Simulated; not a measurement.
# Calculated records

```cif
data_vse2
_symmetry_space_group_name_H-M 'P 1'
_symmetry_Int_Tables_number 1
_cell_length_a 3.3406
_cell_length_b 3.3406
_cell_length_c 18.2000
_cell_angle_alpha 90.000
_cell_angle_beta 90.000
_cell_angle_gamma 60.000
_cell_volume 175.89
loop_
_atom_site_label
_atom_site_type_symbol
_atom_site_fract_x
_atom_site_fract_y
_atom_site_fract_z
_atom_site_occupancy
Se1 Se 0.00000 0.00000 0.58780 1
Se2 Se 0.00000 0.00000 0.41220 1
V3 V 0.33333 0.33333 0.49999 1
_calc_subject 'VSe2 (model structure) sheet: optical absorption'
_calc_method 'DFT, PBE, plane-wave PAW, default files, scalar-relativistic, independent-particle optical response without local fields (and 2 further levels or steps)'
_calc_program 'unnamed code'
_calc_settings_of_one_run 'response mesh 18×18×1, line width 0.1 eV, cutoff 420 eV, Gaussian occupations, smearing width 0.02 eV, geometry relaxed, collinear spin, starting moments 0 0 2 μB'
_calc_cost '3 runs, 62 s in all on 4 threads of Intel Xeon Platinum 8559C (Emerald Rapids), shared host (the runs of this entry)'
_calc_notes 'The run is spin-polarised, with a total moment of 1.00 μB a cell (absolute 1.32). Values taken over the cell’s volume include its vacuum. The program’s warnings: optics gap not shown off mesh, stability check not made and structure snapped to symmetry. Excitons and phonon-assisted transitions are missing, and so are local fields; PBE gaps are as a rule too small, which pulls the onset down and the polarisability up. The magnetic state comes from one start and need not be the lowest.'
_calc_gap_on_the_path '0.224 eV'
_calc_static_polarisability_along_x '11.0 Å'
_calc_onset_0p5_absorbance_or_the_direct_gap_if_higher '0.677 eV'
_calc_strongest_absorbance_peak '3.13 eV'
_calc_peak_absorbance '19.7 %'
```

```cif
data_nb2cs2
_symmetry_space_group_name_H-M 'P 1'
_symmetry_Int_Tables_number 1
_cell_length_a 3.2817
_cell_length_b 3.2817
_cell_length_c 20.6600
_cell_angle_alpha 90.000
_cell_angle_beta 90.000
_cell_angle_gamma 60.000
_cell_volume 192.69
loop_
_atom_site_label
_atom_site_type_symbol
_atom_site_fract_x
_atom_site_fract_y
_atom_site_fract_z
_atom_site_occupancy
Nb1 Nb 0.66667 0.66667 0.55761 1
Nb2 Nb 0.33333 0.33333 0.44239 1
S3 S 0.66667 0.66667 0.36298 1
S4 S 0.33333 0.33333 0.63702 1
C5 C 0.00000 0.00000 0.50000 1
_calc_subject 'Polarisability and absorbance of two-dimensional Nb2CS2 (model structure)'
_calc_method 'DFT, PBE, plane-wave PAW, default files, scalar-relativistic, independent-particle optical response without local fields (and 2 further levels or steps)'
_calc_program 'unnamed code'
_calc_settings_of_one_run 'response mesh 18×18×1, line width 0.1 eV, carrier damping 0.03 eV, cutoff 420 eV, Fermi-Dirac occupations, smearing width 0.05 eV, geometry relaxed'
_calc_cost '3 runs, 28 s in all on 4 threads of Intel Xeon Platinum 8559C (Emerald Rapids), shared host (the runs of this entry)'
_calc_notes 'Values taken over the cell’s volume include its vacuum. The program’s warnings: optics band completion and optics on partly filled bands. The Fermi-Dirac width of 0.05 eV acts as an electron temperature of 580 K in the carriers’ term. The carriers’ damping of 0.03 eV is typed, not computed; it shapes the response at the lowest energies. The run has no spin polarisation; magnetic order or correlation, untested here, could change the spectrum.'
_calc_gap_on_the_path '0 eV'
_calc_strongest_absorbance_peak '3.82 eV'
_calc_peak_absorbance '23.9 %'
```

[Logs are printed without paths, hosts, clocks, repeated set-up lines and the standing remarks that a program may print on its own settings, such as how far it seeks lower states.]

[Hosts, paths, dates, database ids (printed as entryN), source tags and the programs' standing remarks are cut or masked in the printed files.]
